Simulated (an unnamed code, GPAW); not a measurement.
# Optical response of a layer of VS2 (model structure)

Wanted: the polarisability per area and the absorbance of a VS2 (model structure) sheet. The cell was made here by substitution or stacking, whether or not such a phase is known. The cell is first relaxed with the unnamed code.

Method: DFT, PBE, plane-wave PAW (GPAW data sets), scalar-relativistic, RPA, optical limit, in GPAW 26.7.0.

Report form: the programs' logs are mostly left out.

## 1. Set-up

The cell holds 3 atoms: 1 V and 2 S. Cell: a = 3.125 Å, b = 3.125 Å, c = 29.513 Å, α = 90.0°, β = 90.0°, γ = 120.0°. All Se replaced by S in a single layer of VSe2. Vacuum lies along c. The height across the vacuum is the one that the program set for its solve, not the one typed.

## 2. Relaxation

The structure was built or cut out here, so it is relaxed before any spectrum is computed.

This step: DFT, PBE, plane-wave PAW, default files, scalar-relativistic, relaxation (unnamed code).

File input.yaml:

```yaml
crystal:
  lattice:
    - [3.1245038186, 0.0, 0.0]
    - [-1.5622519093, 2.7058996812, 0.0]
    - [0.0, 0.0, 19.067]
  atoms:
    - { symbol: V, position: [0.3333333333, 0.6666666667, 0.5], spin: 2.0 }
    - { symbol: S, position: [0.0, 0.0, 0.57490141] }
    - { symbol: S, position: [0.6666666667, 0.3333333333, 0.42509859] }
  periodic: [true, true, false]
magnetization:
  spin_polarized: true
kpoints:
  mp_grid: { grid: [8, 8, 1] }
scf:
  occupations: { method: fermi_dirac, width: 0.05 }
hamiltonian:
  xc: pbe
output:
  forces: true
  stress: true
relax:
  f_tol: 0.02
  max_steps: 50
  cell: {}
```

Command:

```console
> dft run input.yaml --threads 1 --pin off --max-ram 4096MiB --backend cpu --events-out ev --progress --plain --runs-dir out
```

The job ended after 35 s (1 thread of Arm Neoverse V1, shared host; peak memory 0.52 GiB).

With the open boundary the program solves in a cell lengthened to 29.5 Å along the normal; volumes below are of that cell.

The steps of the relaxation:

| step | energy less that of the first step (eV) | largest force component (eV/Å) | volume (Å³) |
| --- | --- | --- | --- |
| 1 | 0.0000 | 1.0293 | 249.52 |
| 2 | -0.0789 | 0.1636 | 253.83 |
| 3 | -0.0886 | 0.0164 | 259.08 |
| 4 | -0.0887 | 0.0006 | 259.85 |
| 5* | -0.0891 | 0.0004 | 259.85 |

Relaxation steps marked * repeat the geometry before them on a plane-wave basis chosen anew for their cell, so energy and pressure can jump there.

Forces are held to the 12 operations that the run works with; a distortion that breaks them can't arise in this run.

| cell as run | before | after | change |
| --- | --- | --- | --- |
| a (Å) | 3.125 | 3.189 | +2.1 % |
| b (Å) | 3.125 | 3.189 | +2.1 % |

The atoms that moved most (Å, along periodic axes as changes of fractional coordinates times the final cell, across vacuum about the mean position):

| atom | dx | dy | dz | length |
| --- | --- | --- | --- | --- |
| S2 | 0.000 | 0.000 | 0.040 | 0.040 |
| S3 | 0.000 | 0.000 | -0.040 | 0.040 |

The relaxed structure:

```
V S
1.0
     3.18857    0.00000    0.00000
    -1.59428    2.76138    0.00000
     0.00000    0.00000   29.51258
V S
1 2
Direct
  0.33333 0.66667 0.32303
  0.00000 0.00000 0.37279
  0.66667 0.33333 0.27328
```

The relaxation ends with a largest force component of 3.7e-4 eV/Å.

## 3. Ground state

First the ground state: is it a metal or has it a gap?

This step: DFT, PBE, plane-wave PAW (GPAW data sets), scalar-relativistic, ground state (GPAW 26.7.0).

The cell differs from the one that the last finished run ended in (c 29.513 → 19.067 Å).

File gs.py:

```python
from ase import Atoms
from ase.dft.bandgap import bandgap
from gpaw import GPAW, PW, FermiDirac

atoms = Atoms(['V', 'S', 'S'],
              cell=[[3.188567678196, 0.000000000000, 0.000000000000],
                    [-1.594283839098, 2.761380611004, 0.000000000000],
                    [0.000000000000, 0.000000000000, 19.067000000000]],
              scaled_positions=[[0.333333333333, 0.666666666667, 0.500000000000],
                                [1.000000000000, 1.000000000000, 0.577012299500],
                                [0.666666666667, 0.333333333333, 0.422987700500]],
              pbc=[True, True, False])
atoms.set_initial_magnetic_moments([2.0, 0.0, 0.0])
atoms.calc = GPAW(mode=PW(400), xc='PBE', kpts={'size': (8, 8, 1), 'gamma': True},
                  occupations=FermiDirac(0.05), maxiter=150, txt='gs.txt')
print('energy (eV)', atoms.get_potential_energy())
print('Fermi level (eV)', atoms.calc.get_fermi_level())
print('valence electrons', atoms.calc.get_number_of_electrons())
print('gap (eV)', bandgap(atoms.calc, output=None)[0])
print('direct gap (eV)', bandgap(atoms.calc, direct=True, output=None)[0])
print('moments', atoms.get_magnetic_moments().round(3).tolist())
atoms.calc.write('gs.gpw')
```

Command:

```console
> OMP_NUM_THREADS=1 python gs.py
```

Read-outs, printed or worked out from the files:

| Item | Value |
| --- | --- |
| energy | -19.24 eV |
| Fermi energy | -1.715 eV |
| electrons | 25 |
| site moments | 0.584, -0.022, -0.022 μB |

There are states at the Fermi level within the smearing, so the occupations stay smeared and the carriers get a Drude term.

## 4. Bands for the response

The response needs many more empty bands than the density does.

This step: DFT, PBE, plane-wave PAW (GPAW data sets), scalar-relativistic, bands at fixed density (GPAW 26.7.0).

File nscf.py:

```python
from ase.dft.bandgap import bandgap
from gpaw import GPAW, FermiDirac

calc = GPAW('gs.gpw').fixed_density(kpts={'size': (28, 28, 1), 'gamma': True}, nbands=51, convergence={'bands': 45},
                                    occupations=FermiDirac(0.05), txt='nscf.txt')
print('gap (eV)', bandgap(calc, output=None)[0])
print('direct gap (eV)', bandgap(calc, direct=True, output=None)[0])
print('top band over the Fermi level (eV)', min(calc.get_eigenvalues(kpt=k)[44] for k in range(len(calc.get_ibz_k_points()))) - calc.get_fermi_level())
calc.write('full.gpw', mode='all')
```

Command:

```console
> OMP_NUM_THREADS=1 python nscf.py
```

## 5. Dielectric function, RPA

Transitions between filled and empty bands, summed over the zone, give the optical response, so mesh, band count and broadening shape it.

The induced potential is part of this response.

This step: DFT, PBE, plane-wave PAW (GPAW data sets), scalar-relativistic, RPA, optical limit (GPAW 26.7.0).

File df.py:

```python
from gpaw.response.df import DielectricFunction

df = DielectricFunction('full.gpw', frequencies={'type': 'nonlinear', 'domega0': 0.03, 'omega2': 8},
                        ecut=50,
                        eta=0.1,
                        nbands=45,
                        truncation='2D',
                        rate=0.1,
                        txt='df.txt')
for direction in ['x', 'z']:
    df.get_polarizability(xc='RPA', direction=direction, filename=f'df_{direction}.csv')
```

Command:

```console
> OMP_NUM_THREADS=1 python df.py
```

This step gave:

- strongest absorbance peak: 4.074 eV
- peak absorbance: 13.38 %

Table of absorbance of the free sheet, E ∥ x by photon energy; read off at these points:

photon energy (eV), absorbance of the free sheet, E ∥ x (%) and a bar from the least value:
```
     0.50        4.5 ###
     1.00        9.8 ###################
     1.50        5.5 ######
     2.00        3.7 
     2.50        5.0 ####
     3.00        6.0 #######
     3.50        8.4 ###############
     4.00       13.2 #############################
     4.07       13.4 ##############################
     4.50       10.8 ######################
     5.00       11.5 ########################
     5.08       11.6 #########################
     5.50        9.0 #################
     6.00        6.4 ########
     6.50        4.8 ####
     7.00        4.8 ####
     7.50        3.6 
     8.00        5.3 #####
     8.50        7.3 ###########
     9.00        8.9 ################
     9.50        9.1 #################
    10.00       10.0 ####################
    10.50       10.8 ######################
    10.88       12.0 ##########################
    11.00       11.8 #########################
    11.50        9.1 #################
    12.00        7.6 ############
    12.50        6.8 ##########
    13.00        6.6 #########
    13.43        7.3 ###########
    13.50        7.2 ###########
    14.00        6.9 ##########
    14.50        6.4 #########
    15.00        5.3 #####
    15.50        5.4 #####
    16.00        4.8 ####
    16.50        4.2 ##
    17.00        4.4 ###
    17.50        5.1 #####
```

The Im polarisability per area has structure finer than the step of the table below, so its rows give means over 0.5 eV, whole bins alone (the curve runs from 0.305 to 17.7 eV). Peaks (eV: height): E ∥ x 1.01: 17.1, 3.98: 6.02; E ∥ z 7.04: 0.105, 8.03: 0.105, 10.95: 0.140, 13.86: 0.201.

Table of Im polarisability per area by photon energy; means over each step:

| photon energy (eV) | E ∥ x (Å) | E ∥ z (Å) |
| --- | --- | --- |
| 1.0 | 14.8 | 0.00292 |
| 1.5 | 6.33 | 0.00268 |
| 2.0 | 3.13 | 0.00266 |
| 2.5 | 3.22 | 0.00538 |
| 3.0 | 3.28 | 0.00771 |
| 3.5 | 4.01 | 0.00820 |
| 4.0 | 5.64 | 0.00802 |
| 4.5 | 4.35 | 0.00783 |
| 5.0 | 3.99 | 0.00860 |
| 5.5 | 2.86 | 0.0149 |
| 6.0 | 1.81 | 0.0187 |
| 6.5 | 1.22 | 0.0282 |
| 7.0 | 1.08 | 0.0831 |
| 7.5 | 0.805 | 0.0701 |
| 8.0 | 1.11 | 0.0936 |
| 8.5 | 1.40 | 0.0826 |
| 9.0 | 1.61 | 0.0796 |
| 9.5 | 1.72 | 0.0639 |
| 10.0 | 1.78 | 0.0527 |
| 10.5 | 1.84 | 0.0775 |
| 11.0 | 1.83 | 0.127 |
| 11.5 | 1.33 | 0.0976 |
| 12.0 | 1.05 | 0.110 |
| 12.5 | 0.895 | 0.149 |
| 13.0 | 0.867 | 0.180 |
| 13.5 | 0.895 | 0.185 |
| 14.0 | 0.823 | 0.189 |
| 14.5 | 0.730 | 0.158 |
| 15.0 | 0.593 | 0.153 |
| 15.5 | 0.578 | 0.190 |
| 16.0 | 0.494 | 0.195 |
| 16.5 | 0.433 | 0.244 |
| 17.0 | 0.431 | 0.288 |

Table of Re polarisability per area by photon energy:

| photon energy (eV) | E ∥ x (Å) | E ∥ z (Å) |
| --- | --- | --- |
| 0.5 | -3.54 | 0.358 |
| 1.0 | 0.326 | 0.357 |
| 1.5 | -3.67 | 0.359 |
| 2.0 | 0.130 | 0.361 |
| 2.5 | 1.73 | 0.366 |
| 3.0 | 1.53 | 0.366 |
| 3.5 | 2.60 | 0.369 |
| 4.0 | 0.865 | 0.373 |
| 4.5 | -0.346 | 0.379 |
| 5.0 | -1.00 | 0.389 |
| 5.5 | -1.73 | 0.399 |
| 6.0 | -1.75 | 0.411 |
| 6.5 | -0.866 | 0.433 |
| 7.0 | -0.743 | 0.439 |
| 7.5 | -0.183 | 0.417 |
| 8.0 | 0.294 | 0.411 |
| 8.5 | 0.134 | 0.393 |
| 9.0 | 0.331 | 0.396 |
| 9.5 | 0.0570 | 0.397 |
| 10.0 | -0.269 | 0.429 |
| 10.5 | -0.264 | 0.472 |
| 11.0 | -0.855 | 0.439 |
| 11.5 | -1.09 | 0.445 |
| 12.0 | -0.846 | 0.485 |
| 12.5 | -0.818 | 0.494 |
| 13.0 | -0.598 | 0.468 |
| 13.5 | -0.697 | 0.468 |
| 14.0 | -0.696 | 0.440 |
| 14.5 | -0.750 | 0.453 |
| 15.0 | -0.681 | 0.503 |
| 15.5 | -0.673 | 0.527 |
| 16.0 | -0.633 | 0.541 |
| 16.5 | -0.554 | 0.594 |
| 17.0 | -0.506 | 0.569 |
| 17.5 | -0.476 | 0.589 |

## 6. What came out

| Quantity | Value |
| --- | --- |
| strongest absorbance peak | 4.07 eV |
| peak absorbance | 13.4 % |

At this level (PBE, RPA) the VS2 sheet is metallic or nearly so and absorbs 4.0 % of green light at normal incidence. In the base run the highest peak of the absorbance, the carriers’ rise at the lowest energies apart, is 13.4 % of normally incident light, at 4.07 eV (E ∥ x, up to 18 eV). The carriers' damping of 0.1 eV is typed, not computed; it shapes the response at the lowest energies. The magnetic state comes from one start and need not be the lowest. The sum runs over mesh points, so small or evenly spaced maxima can still be ripples of the mesh. The curves end at 18 eV, about where the summed bands run out. GPAW gives the polarisability directly, with the Coulomb interaction cut off across the sheet. In this version of GPAW the matrix elements of the optical limit are incomplete, which can lower ε − 1 by up to a tenth where first-row anions or d states rule, and shift it by more in d metals. GPAW's carrier term has the form −ωp²/(ω + i·rate)², which damps like twice the rate and fails at low energy, so the curves leave the lowest energies out.

[Machine, clock and banner lines and Python warnings are left out of the logs.]

[Logs are printed without paths, hosts, clocks, repeated set-up lines and the standing remarks that a program may print on its own settings, such as how far it seeks lower states.]

[Hosts, paths, dates, database ids (printed as entryN), source tags and the programs' standing remarks are cut or masked in the printed files.]
